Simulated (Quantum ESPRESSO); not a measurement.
## Carriers in LiHF2

Aim: where do the bands of LiHF2 have their extrema, how heavy are electrons and holes, and what Seebeck coefficient follows?

Program: Quantum ESPRESSO 7.5. Level of theory: DFT LDA, scalar-relativistic, plane waves, GBRV ultrasoft pseudopotentials. Results are calculated unless marked as measured.

Report form: the programs' logs are mostly left out.

**1. Starting point**

It takes space group R-3m (No. 166, trigonal). The conventional cell has a = 2.934 Å, b = 2.934 Å, c = 13.100 Å, α = 90.00°, β = 90.00°, γ = 120.00°. Li has 6 F at 1.99 Å nearest. Nearest to H lie 2 F at 1.14 Å. Nearest to F lie 1 H at 1.14 Å and 3 Li at 1.99 Å. Farther neighbours and most contacts between anions are not listed.

**2. A first look on a coarse mesh**

A cheap first run: it tells metal from semiconductor and sets the mesh and the occupations of what follows.

Input file probe.in:

```
&CONTROL
  calculation = 'scf'
  prefix      = 'x'
  outdir      = './tmp'
  pseudo_dir  = './pseudo'
  tprnfor     = .true.
  tstress     = .true.
  verbosity   = 'high'
/
&SYSTEM
  ibrav       = 0
  nat         = 4
  ntyp        = 3
  ecutwfc     = 45.0
  ecutrho     = 270.0
  occupations = 'smearing'
  smearing    = 'gaussian'
  degauss     = 0.01
/
&ELECTRONS
  conv_thr         = 1.0d-07
  mixing_beta      = 0.7
  electron_maxstep = 100
/
ATOMIC_SPECIES
 Li      6.9400  Li.upf
 H       1.0080  H.upf
 F      18.9984  F.upf
CELL_PARAMETERS angstrom
     1.466983822    0.846963505    4.366689000
    -1.466983822    0.846963505    4.366689000
     0.000000000   -1.693927009    4.366689000
ATOMIC_POSITIONS crystal
 Li     0.000000000   0.000000000   0.000000000
 H      0.500000000   0.500000000   0.500000000
 F      0.413302000   0.413302000   0.413302000
 F      0.586698000   0.586698000   0.586698000
K_POINTS automatic
 9 9 9 0 0 0
```

On the command line:

```sh
$ OMP_NUM_THREADS=1 mpirun -n 4 pw.x -nk 4 -in probe.in > probe.out
```

Run time: 5.2 s. Hardware: 4 MPI ranks of Intel Xeon 6975P-C (Granite Rapids), shared host; peak memory 0.08 GiB.

Numbers from this step:

| Item | Value |
| --- | --- |
| free energy | -1536.6494 eV |
| energy per atom | -384.1624 eV |
| volume per atom | 8.138 Å³ |
| pressure | -1.617 GPa |
| gap on the ground-state mesh | 8.05 eV |

Force by atom:

```tsv
atom	x (eV/Å)	y (eV/Å)	z (eV/Å)	size
Li1	0.000	0.000	0.000	0.000
H2	0.000	0.000	0.000	0.000
F3	0.000	0.000	-0.266	0.266
F4	0.000	0.000	0.266	0.266
```

The cell starts stretched (-1.6 GPa), and the mesh shows a gap of 8.05 eV.

**3. Relaxation**

Band edges move by tens of meV for each per cent of volume, so cell and ions are relaxed before anything is read from the bands.

Input file relax.in:

```
&CONTROL
  calculation   = 'vc-relax'
  prefix        = 'x'
  outdir        = './tmp'
  pseudo_dir    = './pseudo'
  tprnfor       = .true.
  tstress       = .true.
  forc_conv_thr = 2.0d-05
  etot_conv_thr = 1.0d-07
  nstep         = 40
/
&SYSTEM
  ibrav       = 0
  nat         = 4
  ntyp        = 3
  ecutwfc     = 45.0
  ecutrho     = 270.0
  occupations = 'fixed'
  nbnd        = 11
/
&ELECTRONS
  conv_thr         = 1.0d-11
  mixing_beta      = 0.7
  electron_maxstep = 100
/
&IONS
/
&CELL
  press_conv_thr = 0.1
/
ATOMIC_SPECIES
 Li      6.9400  Li.upf
 H       1.0080  H.upf
 F      18.9984  F.upf
CELL_PARAMETERS angstrom
     1.466983822    0.846963505    4.366689000
    -1.466983822    0.846963505    4.366689000
     0.000000000   -1.693927009    4.366689000
ATOMIC_POSITIONS crystal
 Li     0.000000000   0.000000000   0.000000000
 H      0.500000000   0.500000000   0.500000000
 F      0.413302000   0.413302000   0.413302000
 F      0.586698000   0.586698000   0.586698000
K_POINTS automatic
 9 9 9 0 0 0
```

On the command line:

```sh
$ OMP_NUM_THREADS=1 mpirun -n 4 pw.x -nk 4 -in relax.in > relax.out
```

Wall time 35 s (4 MPI ranks); peak memory 0.09 GiB; 2.3 min of CPU time.

The steps of the relaxation:

```tsv
step	energy less that of the first step (eV)	largest force (eV/Å)	volume (Å³)
1	0.0000	0.2561	32.55
2	-0.0051	0.0995	32.27
3	-0.0095	0.0172	31.78
4	-0.0109	0.0311	31.30
5	-0.0109	0.0224	31.30
6	-0.0110	0.0137	31.29
7	-0.0111	0.0042	31.26
8	-0.0111	0.0004	31.24
9	-0.0111	0.0000	31.24
10	-0.0109	0.0001	31.24
```

```tsv
conventional cell, symmetrised	before	after	change
a (Å)	2.934	2.883	-1.7 %
b (Å)	2.934	2.883	-1.7 %
c (Å)	13.100	13.018	-0.6 %
volume (Å³/atom)	8.14	7.81	-4.0 %
```

The atoms that moved most (Å, as changes of fractional coordinates times the final cell):

```tsv
atom	dx	dy	dz	length
F3	0.000	0.000	-0.010	0.010
F4	0.000	0.000	0.010	0.010
```

Numbers from this step:

| Property | Result |
| --- | --- |
| free energy | -1536.6603 eV |
| energy per atom | -384.1651 eV |
| volume per atom | 7.809 Å³ |
| pressure | -0.01100 GPa |
| gap on the ground-state mesh | 8.202 eV |

The relaxation ends with a largest force of 9.7e-5 eV/Å.

**4. Ground state**

The self-consistent density of the unstrained cell, on which its band runs build.

Input file scf.in:

```
&CONTROL
  calculation = 'scf'
  prefix      = 'x'
  outdir      = './tmp'
  pseudo_dir  = './pseudo'
  tprnfor     = .true.
  tstress     = .true.
/
&SYSTEM
  ibrav       = 0
  nat         = 4
  ntyp        = 3
  ecutwfc     = 45.0
  ecutrho     = 270.0
  occupations = 'fixed'
  nbnd        = 11
/
&ELECTRONS
  conv_thr         = 1.0d-12
  mixing_beta      = 0.7
  electron_maxstep = 100
/
ATOMIC_SPECIES
 Li      6.9400  Li.upf
 H       1.0080  H.upf
 F      18.9984  F.upf
CELL_PARAMETERS angstrom
     1.441544658    0.832276197    4.339390720
    -1.441544658    0.832276197    4.339390720
     0.000000000   -1.664552393    4.339390720
ATOMIC_POSITIONS crystal
 Li     0.000000000   0.000000000   0.000000000
 H      0.500000000   0.500000000   0.500000000
 F      0.412503958   0.412503958   0.412503958
 F      0.587496042   0.587496042   0.587496042
K_POINTS automatic
 9 9 9 0 0 0
```

On the command line:

```sh
$ OMP_NUM_THREADS=1 mpirun -n 4 pw.x -nk 4 -in scf.in > scf.out
```

Elapsed: 6.4 s, on 4 MPI ranks; peak memory 0.09 GiB.

Numbers from this step:

- pressure: -0.01167 GPa

At this level the gap is 8.20 eV on the k-mesh of the self-consistent run, which can miss the band edges.

**5. Bands over the whole zone**

Transport needs the bands over the whole zone. They are solved at fixed density on 12×12×12 points, with empty bands.

nscf.in, as its differences from scf.in of step 4:

```diff
@@ -1,3 +1,4 @@
 &CONTROL
-  calculation = 'scf'
+  verbosity = 'high'
+  calculation = 'nscf'
   prefix      = 'x'
@@ -5,6 +6,5 @@
   pseudo_dir  = './pseudo'
-  tprnfor     = .true.
-  tstress     = .true.
 /
 &SYSTEM
+  nbnd = 19
   ibrav       = 0
@@ -15,5 +15,6 @@
   occupations = 'fixed'
-  nbnd        = 11
 /
 &ELECTRONS
+  diago_full_acc = .true.
+  diago_thr_init = 1.0d-9
   conv_thr         = 1.0d-12
@@ -36,2 +37,2 @@
 K_POINTS automatic
- 9 9 9 0 0 0
+ 12 12 12 0 0 0
```

On the command line:

```sh
$ OMP_NUM_THREADS=1 mpirun -n 4 pw.x -nk 4 -in nscf.in > nscf.out
```

The job ended after 9.3 s (4 MPI ranks; peak memory 0.09 GiB).

This step gave:

| Item | Value |
| --- | --- |
| gap on the band mesh | 8.199 eV |

**6. Bands along a path**

The levels are followed along a path through the zone.

A path through the symmetry points, for the eye.

bands.in, as its differences from nscf.in of step 5:

```diff
@@ -2,3 +2,3 @@
   verbosity = 'high'
-  calculation = 'nscf'
+  calculation = 'bands'
   prefix      = 'x'
@@ -36,3 +36,12 @@
  F      0.587496042   0.587496042   0.587496042
-K_POINTS automatic
- 12 12 12 0 0 0
+K_POINTS crystal
+ 59
+   0.000000000  0.000000000  0.000000000 1
+   0.062500000  0.062500000  0.062500000 1
+   0.125000000  0.125000000  0.125000000 1
+   0.187500000  0.187500000  0.187500000 1
+   0.250000000  0.250000000  0.250000000 1
+   0.312500000  0.312500000  0.312500000 1
+   0.375000000  0.375000000  0.375000000 1
+   0.437500000  0.437500000  0.437500000 1
+      [... 51 more points cut here ...]
```

On the command line:

```sh
$ OMP_NUM_THREADS=1 mpirun -n 4 pw.x -nk 4 -in bands.in > bands.out
```

Run time: 3.9 s. Hardware: 4 MPI ranks; peak memory 0.09 GiB.

The electronic bands at the labelled points (eV, zero at the Fermi or highest occupied level of the dense run; v1 is the highest filled band, c1 the lowest empty one):

```tsv
point	v4	v3	v2	v1	c1	c2
Γ	-0.39	-0.31	-0.22	-0.22	8.20	12.96
halfway	-0.52	-0.52	-0.08	-0.08	8.68	12.61
T	-0.60	-0.60	0.00	0.00	9.07	12.64
halfway	-1.76	-1.07	-0.57	-0.25	10.85	13.78
H2	-2.04	-1.69	-1.02	-0.60	13.92	14.47
jump to H0	-2.04	-1.69	-1.02	-0.60	13.92	14.47
halfway	-1.51	-1.28	-1.19	-0.49	12.61	13.96
L	-1.68	-0.83	-0.64	-0.57	11.69	13.64
halfway	-1.02	-0.63	-0.42	-0.39	9.79	14.75
Γ	-0.39	-0.31	-0.22	-0.22	8.20	12.96
halfway	-1.54	-0.75	-0.59	-0.33	10.41	15.49
S0	-1.95	-1.39	-1.35	-0.54	14.18	14.26
jump to S2	-1.95	-1.39	-1.35	-0.54	14.18	14.26
halfway	-1.65	-1.49	-1.20	-0.36	13.74	14.32
F	-1.74	-1.26	-1.18	-0.17	13.53	14.17
halfway	-1.23	-0.90	-0.58	-0.13	10.18	14.12
Γ	-0.39	-0.31	-0.22	-0.22	8.20	12.96
```

On this path the gap is indirect, 8.20 eV, with the valence top at T and the conduction bottom at Γ. The least direct gap is 8.42 eV.

**7. Search between mesh points**

An extremum need not lie on a mesh point. Small steps around each candidate give slope and curvature, and a Newton step moves towards the true extremum.

bands.in: that of step 6 with these lines changed.

```diff
@@ -37,11 +37,21 @@
 K_POINTS crystal
- 59
-   0.000000000  0.000000000  0.000000000 1
-   0.062500000  0.062500000  0.062500000 1
-   0.125000000  0.125000000  0.125000000 1
-   0.187500000  0.187500000  0.187500000 1
-   0.250000000  0.250000000  0.250000000 1
-   0.312500000  0.312500000  0.312500000 1
-   0.375000000  0.375000000  0.375000000 1
-   0.437500000  0.437500000  0.437500000 1
-      [... 51 more points cut here ...]
+ 19
+   0.333333333  0.416666667  0.416666667 1
+   0.357828060  0.392171940  0.416666667 1
+   0.347475371  0.430808704  0.388382592 1
+   0.407068261  0.490401594  0.490401594 1
+   0.360653651  0.409346210  0.396666806 1
+   0.340653790  0.389346349  0.436666527 1
+   0.402792188  0.451484746  0.468805134 1
+   0.298515254  0.347207812  0.364528200 1
+   0.395471731  0.478805064  0.448805273 1
+   0.291194797  0.374528130  0.344528339 1
+   0.308838606  0.441161394  0.416666667 1
+   0.319191296  0.402524629  0.444950741 1
+   0.259598406  0.342931739  0.342931739 1
+   0.306013015  0.423987124  0.436666527 1
+   0.326012876  0.443986985  0.396666806 1
+   0.263874479  0.381848587  0.364528200 1
+   0.368151413  0.486125521  0.468805134 1
+   0.271194936  0.354528269  0.384528060 1
+   0.375471870  0.458805203  0.488804995 1
```

Wall time 2.2 s (4 MPI ranks); peak memory 0.09 GiB; 8.2 s of CPU time.

**8. Locating the extrema**

Input file bands.in:

```
&CONTROL
  verbosity = 'high'
  calculation = 'bands'
  prefix      = 'x'
  outdir      = './tmp'
  pseudo_dir  = './pseudo'
/
&SYSTEM
  nbnd = 19
  ibrav       = 0
  nat         = 4
  ntyp        = 3
  ecutwfc     = 45.0
  ecutrho     = 270.0
  occupations = 'fixed'
/
&ELECTRONS
  diago_full_acc = .true.
  diago_thr_init = 1.0d-9
  conv_thr         = 1.0d-12
  mixing_beta      = 0.7
  electron_maxstep = 100
/
ATOMIC_SPECIES
 Li      6.9400  Li.upf
 H       1.0080  H.upf
 F      18.9984  F.upf
CELL_PARAMETERS angstrom
     1.441544658    0.832276197    4.339390720
    -1.441544658    0.832276197    4.339390720
     0.000000000   -1.664552393    4.339390720
ATOMIC_POSITIONS crystal
 Li     0.000000000   0.000000000   0.000000000
 H      0.500000000   0.500000000   0.500000000
 F      0.412503958   0.412503958   0.412503958
 F      0.587496042   0.587496042   0.587496042
K_POINTS crystal
 19
   0.375437405  0.443922923  0.443922923 1
   0.383602314  0.435758014  0.443922923 1
   0.380151417  0.448636935  0.434494898 1
   0.400015714  0.468501232  0.468501232 1
   0.384544177  0.441482770  0.437256302 1
   0.377877557  0.434816150  0.450589543 1
   0.398590356  0.455528949  0.461302412 1
   0.363831378  0.420769971  0.426543433 1
   0.396150204  0.464635722  0.454635791 1
   0.361391226  0.429876744  0.419876813 1
   0.367272496  0.452087831  0.443922923 1
   0.370723392  0.439208910  0.453350947 1
   0.350859095  0.419344613  0.419344613 1
   0.366330632  0.446363075  0.450589543 1
   0.372997252  0.453029695  0.437256302 1
   0.352284453  0.432316896  0.426543433 1
   0.387043431  0.467075874  0.461302412 1
   0.354724605  0.423210123  0.433210054 1
   0.389483583  0.457969101  0.467969032 1
```

It took 2.2 s on 4 MPI ranks; peak memory 0.09 GiB.

**9. Effective masses**

The curvature is taken from levels at small steps around each extremum, in 13 directions and at two step lengths.

Input file bands.in:

```
&CONTROL
  verbosity = 'high'
  calculation = 'bands'
  prefix      = 'x'
  outdir      = './tmp'
  pseudo_dir  = './pseudo'
/
&SYSTEM
  nbnd = 19
  ibrav       = 0
  nat         = 4
  ntyp        = 3
  ecutwfc     = 45.0
  ecutrho     = 270.0
  occupations = 'fixed'
/
&ELECTRONS
  diago_full_acc = .true.
  diago_thr_init = 1.0d-9
  conv_thr         = 1.0d-12
  mixing_beta      = 0.7
  electron_maxstep = 100
/
ATOMIC_SPECIES
 Li      6.9400  Li.upf
 H       1.0080  H.upf
 F      18.9984  F.upf
CELL_PARAMETERS angstrom
     1.441544658    0.832276197    4.339390720
    -1.441544658    0.832276197    4.339390720
     0.000000000   -1.664552393    4.339390720
ATOMIC_POSITIONS crystal
 Li     0.000000000   0.000000000   0.000000000
 H      0.500000000   0.500000000   0.500000000
 F      0.412503958   0.412503958   0.412503958
 F      0.587496042   0.587496042   0.587496042
K_POINTS crystal
 159
   0.000000000  0.000000000  0.000000000 1
   0.001835432 -0.001835432  0.000000000 1
   0.001059687  0.001059687 -0.002119374 1
   0.005525084  0.005525084  0.005525084 1
   0.002047158 -0.000548534 -0.001498624 1
   0.000548534 -0.002047158  0.001498624 1
   0.005204670  0.002608978  0.003906824 1
  -0.002608978 -0.005204670 -0.003906824 1
      [... 151 more points cut here ...]
```

Run time: 9.1 s. Hardware: 4 MPI ranks; peak memory 0.09 GiB.

This step gave:

* gap: 8.198 eV
* least direct gap at the extrema: 8.419 eV

Principal masses from central differences at 0.008 and 0.03 1/Å; none where several bands meet, where no mass tensor could be fitted or where the gap at the point is too small for a parabola; 0.04 and 0.08 1/Å away from Γ, extrapolated to zero step, since the plane-wave count jumps with k. Band extrema:

```tsv
band	point	k1	k2	k3	valleys in the zone	degeneracy	E - E_VBM (eV)	direct gap there (eV)	m1 (m_e)	m2 (m_e)	m3 (m_e)	DOS mass of one valley (m_e)	conductivity mass (m_e)	non-parabolicity (1/eV)
conduction	Γ	0	0	0	1	1	8.198	8.419	0.749	0.749	0.795	0.764	0.764	-
valence	(0.38,0.44,0.44)	0.3784	0.4434	0.4434	6	1	0	9.168	1.86	3.73	32.8	6.1	3.58	-
valence	T	-0.5	-0.5	0.5	1	2	-0.0013	9.071	-	-	-	-	-	-
```

Cartesian directions of the cell. Directional masses, by row:

```tsv
band	point	branch from the edge	offset from the edge (eV)	m along 100 (m_e)	m along 010 (m_e)	m along 001 (m_e)	m along 110 (m_e)	m along 101 (m_e)	m along 011 (m_e)	m along 111 (m_e)
conduction	Γ	1	0	0.749	0.749	0.796	0.749	0.771	0.771	0.764
valence	(0.38,0.44,0.44)	1	0	4.74	2.33	5.08	7.65	9.12	3.86	18.6
valence	(0.38,0.44,0.44)	2	0.0891	2.31	4.33	5.4	1.97	2.23	3.47	1.83
valence	T	1	0	12.1	12	5.62	12.1	14.7	4.14	-
valence	T	2	0	1.71	1.71	5.62	1.71	2.25	3.7	1.79
```

The refined gap is 8.198 eV, 4 meV under the value on the ground-state mesh, which misses an extremum.

[end of part 1 of 2]

[Launcher and loader lines and one remark on files are left out of these logs.]

[Logs are printed without paths, hosts, clocks, repeated set-up lines and the standing remarks that a program may print on its own settings, such as how far it seeks lower states.]

[Hosts, paths, dates, database ids (printed as entryN), source tags and the programs' standing remarks are cut or masked in the printed files.]
